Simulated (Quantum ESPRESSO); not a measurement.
## BN (F-43m): phonons against volume

Which modes of BN drive its thermal expansion? The starting cell is a computed one from a database.

Method: DFT PBE, scalar-relativistic, plane waves, GBRV ultrasoft pseudopotentials, in Quantum ESPRESSO 7.5.

**Measured values to reproduce.**

“Equation of state of cubic boron nitride at high pressures and temperatures” (2007, arxiv:cond-mat/0702656) reports for BN, zinc blende, by single-crystal x-ray diffraction (micron-sized single crystals selected from powder): lattice constant a (a at ambient conditions) 3.6152 ± 0.0002 Å at 295 K; Raman mode (TO mode at zone centre) 1053.93 ± 0.1 cm⁻¹ at 300 K.

## (1) Starting point

It takes space group F-43m (No. 216, cubic). Conventional cell: a = 3.626 Å, b = 3.626 Å, c = 3.626 Å, α = 90.00°, β = 90.00°, γ = 90.00°. Nearest to B lie 4 N at 1.57 Å. N has 4 B at 1.57 Å nearest. Farther neighbours and most contacts between anions are not listed.

## (2) Probe on a coarse mesh

A cheap single point shows whether the cell is a metal or an insulator and how far it is from rest; that sets the k-mesh and the occupations of what follows.

probe.in reads:

```
&CONTROL
  calculation = 'scf'
  prefix      = 'x'
  outdir      = './tmp'
  pseudo_dir  = './pseudo'
  tprnfor     = .true.
  tstress     = .true.
  verbosity   = 'high'
/
&SYSTEM
  ibrav       = 0
  nat         = 2
  ntyp        = 2
  ecutwfc     = 45.0
  ecutrho     = 270.0
  occupations = 'smearing'
  smearing    = 'gaussian'
  degauss     = 0.01
/
&ELECTRONS
  conv_thr         = 1.0d-07
  mixing_beta      = 0.7
  electron_maxstep = 100
/
ATOMIC_SPECIES
 B      10.8100  B.upf
 N      14.0070  N.upf
CELL_PARAMETERS angstrom
     0.000000000    1.813001000    1.813001000
     1.813001000    0.000000000    1.813001000
     1.813001000    1.813001000    0.000000000
ATOMIC_POSITIONS crystal
 B      0.000000000   0.000000000   0.000000000
 N      0.750000000   0.750000000   0.750000000
K_POINTS automatic
 8 8 8 0 0 0
```

Command:

```sh
$ OMP_NUM_THREADS=1 mpirun -n 8 pw.x -nk 8 -in probe.in > probe.out
```

What it wrote:

```text
Program PWSCF v.7.5

     This program is part of the open-source Quantum ESPRESSO suite
     for quantum simulation of materials; please cite
         "P. Giannozzi et al., J. Phys.:Condens. Matter 21 395502 (2009);
         "P. Giannozzi et al., J. Phys.:Condens. Matter 29 465901 (2017);
         "P. Giannozzi et al., J. Chem. Phys. 152 154105 (2020);
     in publications or presentations arising from this work. More details at

     Message from routine setup:
     using ibrav=0 with symmetry is DISCOURAGED, use correct ibrav instead

     G-vector sticks info
     --------------------
     sticks:   dense  smooth     PW     G-vecs:    dense   smooth      PW
     Sum         433     295     97                 5985     3287     645

     Using Slab Decomposition

     bravais-lattice index     =            0
     lattice parameter (alat)  =       4.8452  a.u.
     unit-cell volume          =      80.4305 (a.u.)^3
     number of atoms/cell      =            2
     number of atomic types    =            2
     number of electrons       =         8.00
     number of Kohn-Sham states=            8
     kinetic-energy cutoff     =      45.0000  Ry
     charge density cutoff     =     270.0000  Ry
     scf convergence threshold =      1.0E-07
     mixing beta               =       0.7000
     number of iterations used =            8  plain     mixing
     Exchange-correlation= SLA  PW   PBE  PBE
                           (   1   4   3   4   0   0   0)

     celldm(1)=   4.845202  celldm(2)=   0.000000  celldm(3)=   0.000000
     celldm(4)=   0.000000  celldm(5)=   0.000000  celldm(6)=   0.000000

     crystal axes: (cart. coord. in units of alat)
               a(1) = (   0.000000   0.707107   0.707107 )
               a(2) = (   0.707107   0.000000   0.707107 )
               a(3) = (   0.707107   0.707107   0.000000 )

     reciprocal axes: (cart. coord. in units 2 pi/alat)
               b(1) = ( -0.707107  0.707107  0.707107 )
               b(2) = (  0.707107 -0.707107  0.707107 )
               b(3) = (  0.707107  0.707107 -0.707107 )

     PseudoPot. # 1 for B  read from file:
     ./pseudo/B.upf
     Pseudo is Ultrasoft + core correction, Zval =  3.0
     Using radial grid of  781 points,  4 beta functions with:
                l(1) =   0
                l(2) =   0
                l(3) =   1
                l(4) =   1
     Q(r) pseudized with  8 coefficients,  rinner =    1.100   1.100   1.100

     PseudoPot. # 2 for N  read from file:
     ./pseudo/N.upf
     Pseudo is Ultrasoft + core correction, Zval =  5.0
     Using radial grid of  729 points,  4 beta functions with:
                l(1) =   0
                l(2) =   0
                l(3) =   1
                l(4) =   1
     Q(r) pseudized with  8 coefficients,  rinner =    0.900   0.900   0.900

     atomic species   valence    mass     pseudopotential
     B                 3.00    10.81000     B ( 1.00)
     N                 5.00    14.00700     N ( 1.00)

     24 Sym. Ops. (no inversion) found

                                    s                        frac. trans.

      isym =  1     identity

 cryst.   s( 1) = (     1          0          0      )
                  (     0          1          0      )
                  (     0          0          1      )

 cart.    s( 1) = (  1.0000000 -0.0000000  0.0000000 )
                  ( -0.0000000  1.0000000  0.0000000 )
                  ( -0.0000000  0.0000000  1.0000000 )

      isym =  2     180 deg rotation - cart. axis [0,0,1]

 cryst.   s( 2) = (     0          1         -1      )
                  (     1          0         -1      )
                  (     0          0         -1      )

 cart.    s( 2) = ( -1.0000000  0.0000000  0.0000000 )
                  (  0.0000000 -1.0000000  0.0000000 )
                  (  0.0000000 -0.0000000  1.0000000 )

      isym =  3     180 deg rotation - cart. axis [0,1,0]

 cryst.   s( 3) = (     0         -1          1      )
                  (     0         -1          0      )
                  (     1         -1          0      )

 cart.    s( 3) = ( -1.0000000 -0.0000000 -0.0000000 )
                  (  0.0000000  1.0000000 -0.0000000 )
                  (  0.0000000  0.0000000 -1.0000000 )

      isym =  4     180 deg rotation - cart. axis [1,0,0]

 cryst.   s( 4) = (    -1          0          0      )
                  (    -1          0          1      )
                  (    -1          1          0      )

 cart.    s( 4) = (  1.0000000  0.0000000 -0.0000000 )
                  ( -0.0000000 -1.0000000 -0.0000000 )
                  ( -0.0000000 -0.0000000 -1.0000000 )

      isym =  5     120 deg rotation - cart. axis [-1,-1,-1]

 cryst.   s( 5) = (     0          0          1      )
[...]
cart.    s( 5) = (  0.0000000  1.0000000 -0.0000000 )
[...]
isym =  6     120 deg rotation - cart. axis [-1,1,1]

 cryst.   s( 6) = (     1         -1          0      )
[...]
cart.    s( 6) = ( -0.0000000 -1.0000000 -0.0000000 )
[...]
isym =  7     120 deg rotation - cart. axis [1,1,-1]

 cryst.   s( 7) = (    -1          1          0      )
[...]
cart.    s( 7) = ( -0.0000000  1.0000000  0.0000000 )
[...]
isym =  8     120 deg rotation - cart. axis [1,-1,1]

 cryst.   s( 8) = (     0          0         -1      )
[...]
cart.    s( 8) = (  0.0000000 -1.0000000  0.0000000 )
[...]
isym =  9     120 deg rotation - cart. axis [1,1,1]

 cryst.   s( 9) = (     0          1          0      )
[...]
cart.    s( 9) = ( -0.0000000  0.0000000  1.0000000 )
[...]
isym = 10     120 deg rotation - cart. axis [-1,1,-1]

 cryst.   s(10) = (    -1          0          1      )
[...]
cart.    s(10) = (  0.0000000 -0.0000000  1.0000000 )
[...]
isym = 11     120 deg rotation - cart. axis [1,-1,-1]

 cryst.   s(11) = (     1          0         -1      )
[...]
cart.    s(11) = (  0.0000000  0.0000000 -1.0000000 )
[...]
isym = 12     120 deg rotation - cart. axis [-1,-1,1]

 cryst.   s(12) = (     0         -1          0      )
[...]
cart.    s(12) = ( -0.0000000 -0.0000000 -1.0000000 )
[...]
isym = 13     inv. 180 deg rotation - cart. axis [1,1,0]

 cryst.   s(13) = (     1          0         -1      )
[...]
cart.    s(13) = (  0.0000000 -1.0000000  0.0000000 )
[...]
k = 0.3536 0.1768-0.1768 (   419 PWs)   bands (ev):

    -6.2870   3.4172   8.5236   8.7584  19.9912  22.4920  23.0797  24.8696

     occupation numbers
     1.0000   1.0000   1.0000   1.0000   0.0000   0.0000   0.0000   0.0000

          k =-0.2652-0.4419 0.4419 (   411 PWs)   bands (ev):

[...]
occupation numbers
[...]
k =-0.1768-0.3536 0.3536 (   406 PWs)   bands (ev):

[...]
occupation numbers
[...]
k =-0.0884-0.2652 0.2652 (   407 PWs)   bands (ev):

[...]
occupation numbers
[...]
k = 0.0000-0.1768 0.1768 (   399 PWs)   bands (ev):

[...]
occupation numbers
[...]
k = 0.3536 0.0000 0.0000 (   415 PWs)   bands (ev):

[...]
occupation numbers
[...]
k = 0.4419 0.0884-0.0884 (   416 PWs)   bands (ev):

[...]
occupation numbers
[...]
k =-0.1768-0.5303 0.5303 (   412 PWs)   bands (ev):

[...]
occupation numbers
[...]
k =-0.0884-0.4419 0.4419 (   408 PWs)   bands (ev):

[...]
occupation numbers
[...]
k = 0.0000-0.3536 0.3536 (   413 PWs)   bands (ev):

[...]
k = 0.5303-0.0000 0.0000 (   416 PWs)   bands (ev):

[...]
k =-0.0884-0.6187 0.6187 (   415 PWs)   bands (ev):

[...]
k = 0.0000-0.5303 0.5303 (   409 PWs)   bands (ev):

[...]
k =-0.7071 0.0000 0.0000 (   412 PWs)   bands (ev):

[...]
k = 0.3536 0.1768 0.0000 (   410 PWs)   bands (ev):

[...]
occupation numbers
[...]
k =-0.2652-0.4419 0.6187 (   411 PWs)   bands (ev):

[...]
occupation numbers
[...]
k =-0.1768-0.3536 0.5303 (   414 PWs)   bands (ev):

[...]
occupation numbers
[...]
k =-0.1768-0.5303 0.7071 (   410 PWs)   bands (ev):

[...]
occupation numbers
[...]
k =-0.0884-0.4419 0.6187 (   409 PWs)   bands (ev):

    -3.6497   2.6575   4.4913   6.1822  19.3191  23.8665  25.0537  27.5792

     occupation numbers
     1.0000   1.0000   1.0000   1.0000   0.0000   0.0000   0.0000   0.0000

          k = 0.0000-0.3536 0.5303 (   407 PWs)   bands (ev):

    -3.9634   2.7965   4.2366   6.9387  20.3527  23.1140  25.5432  27.3929

     occupation numbers
     1.0000   1.0000   1.0000   1.0000   0.0000   0.0000   0.0000   0.0000

          k =-0.7071 0.1768-0.0000 (   412 PWs)   bands (ev):

    -3.4216   2.5774   5.2987   5.3571  17.5245  21.8585  27.1511  28.3229

     occupation numbers
     1.0000   1.0000   1.0000   1.0000   0.0000   0.0000   0.0000   0.0000

          k =-0.7071 0.3536 0.0000 (   412 PWs)   bands (ev):

    -3.2627   3.4750   4.1174   4.5718  20.5859  24.2371  25.4671  25.5529

     occupation numbers
     1.0000   1.0000   1.0000   1.0000   0.0000   0.0000   0.0000   0.0000

     the Fermi energy is    14.9384 ev

!    total energy              =     -26.71029504 Ry
     estimated scf accuracy    <          3.1E-09 Ry
     smearing contrib. (-TS)   =      -0.00000000 Ry
     internal energy E=F+TS    =     -26.71029504 Ry

     The total energy is F=E-TS. E is the sum of the following terms:
     one-electron contribution =       4.46515498 Ry
     hartree contribution      =       3.62550782 Ry
     xc contribution           =      -8.54009504 Ry
     ewald contribution        =     -26.26086280 Ry

     convergence has been achieved in   6 iterations

     Forces acting on atoms (cartesian axes, Ry/au):

     atom    1 type  1   force =     0.00000000    0.00000000    0.00000000
     atom    2 type  2   force =     0.00000000    0.00000000    0.00000000
     The non-local contrib.  to forces
     atom    1 type  1   force =     0.00000000    0.00000000    0.00000000
     atom    2 type  2   force =    -0.00000000    0.00000000   -0.00000000
     The ionic contribution  to forces
     atom    1 type  1   force =    -0.00000000   -0.00000000   -0.00000000
     atom    2 type  2   force =    -0.00000000   -0.00000000   -0.00000000
     The local contribution  to forces
     atom    1 type  1   force =     0.00000000    0.00000000    0.00000000
     atom    2 type  2   force =     0.00000000    0.00000000    0.00000000
     The core correction contribution to forces
     atom    1 type  1   force =     0.00000000   -0.00000000    0.00000000
     atom    2 type  2   force =    -0.00000000    0.00000000   -0.00000000
     The Hubbard contrib.    to forces
     atom    1 type  1   force =     0.00000000    0.00000000    0.00000000
     atom    2 type  2   force =     0.00000000    0.00000000    0.00000000
     The SCF correction term to forces
     atom    1 type  1   force =     0.00000000    0.00000000   -0.00000000
     atom    2 type  2   force =    -0.00000000    0.00000000   -0.00000000

     Total force =     0.000000     Total SCF correction =     0.000000

     Computing stress (Cartesian axis) and pressure

          total   stress  (Ry/bohr**3)                   (kbar)     P=       -5.04
  -0.00003427   0.00000000   0.00000000           -5.04        0.00        0.00
   0.00000000  -0.00003427   0.00000000            0.00       -5.04        0.00
   0.00000000   0.00000000  -0.00003427            0.00        0.00       -5.04

     kinetic stress (kbar)  18376.19      0.00     -0.00
                                0.00  18376.19      0.00
                               -0.00      0.00  18376.19

     local   stress (kbar)  -3746.83      0.00      0.00
                                0.00  -3746.83      0.00
                                0.00      0.00  -3746.83

     nonloc. stress (kbar)   3688.69      0.00     -0.00
                                0.00   3688.69     -0.00
                                0.00     -0.00   3688.69

     hartree stress (kbar)   2210.32     -0.00      0.00
                               -0.00   2210.32     -0.00
                                0.00     -0.00   2210.32

     exc-cor stress (kbar)  -2532.10     -0.00      0.00
                               -0.00  -2532.10     -0.00
                                0.00     -0.00  -2532.10

     corecor stress (kbar)  -1991.18     -0.00      0.00
                               -0.00  -1991.18      0.00
                                0.00      0.00  -1991.18

     ewald   stress (kbar) -16010.12      0.00      0.00
                                0.00 -16010.12      0.00
                                0.00      0.00 -16010.12

     hubbard stress (kbar)      0.00      0.00      0.00
                                0.00      0.00      0.00
                                0.00      0.00      0.00

     DFT-D   stress (kbar)      0.00      0.00      0.00
[...]
XDM     stress (kbar)      0.00      0.00      0.00
[...]
dft-nl  stress (kbar)      0.00      0.00      0.00
                                0.00      0.00      0.00
                                0.00      0.00      0.00

     TS-vdW  stress (kbar)      0.00      0.00      0.00
                                0.00      0.00      0.00
                                0.00      0.00      0.00

     MDB     stress (kbar)      0.00      0.00      0.00
                                0.00      0.00      0.00
                                0.00      0.00      0.00

     3D-RISM stress (kbar)      0.00      0.00      0.00
                                0.00      0.00      0.00
                                0.00      0.00      0.00

     Writing all to output data dir ./tmp/x.save/ :
     XML data file, charge density, pseudopotentials, collected wavefunctions

   JOB DONE.
```

It took 1.4 s on 8 MPI ranks of Arm Neoverse N1, shared host; 11 s of CPU time.

A gap read on the k-mesh alone can miss the band edges.

This step gave:

```
volume per atom   : 5.959 Å³
pressure          : -0.504 GPa
gap on the k-mesh : 4.465 eV
```

The start is under -0.50 GPa at this level and looks like an insulator or semiconductor on this mesh.

(Part 1 of 9 ends here.)

[Logs are printed without paths, hosts, clocks, repeated set-up lines and the standing remarks that a program may print on its own settings, such as how far it seeks lower states.]

[Hosts, paths, dates, database ids (printed as entryN), source tags and the programs' standing remarks are cut or masked in the printed files.]

[A step with changed settings may run another functional than the one named; its input shows which.]

[Of the runs on displaced cells, only some may be shown.]
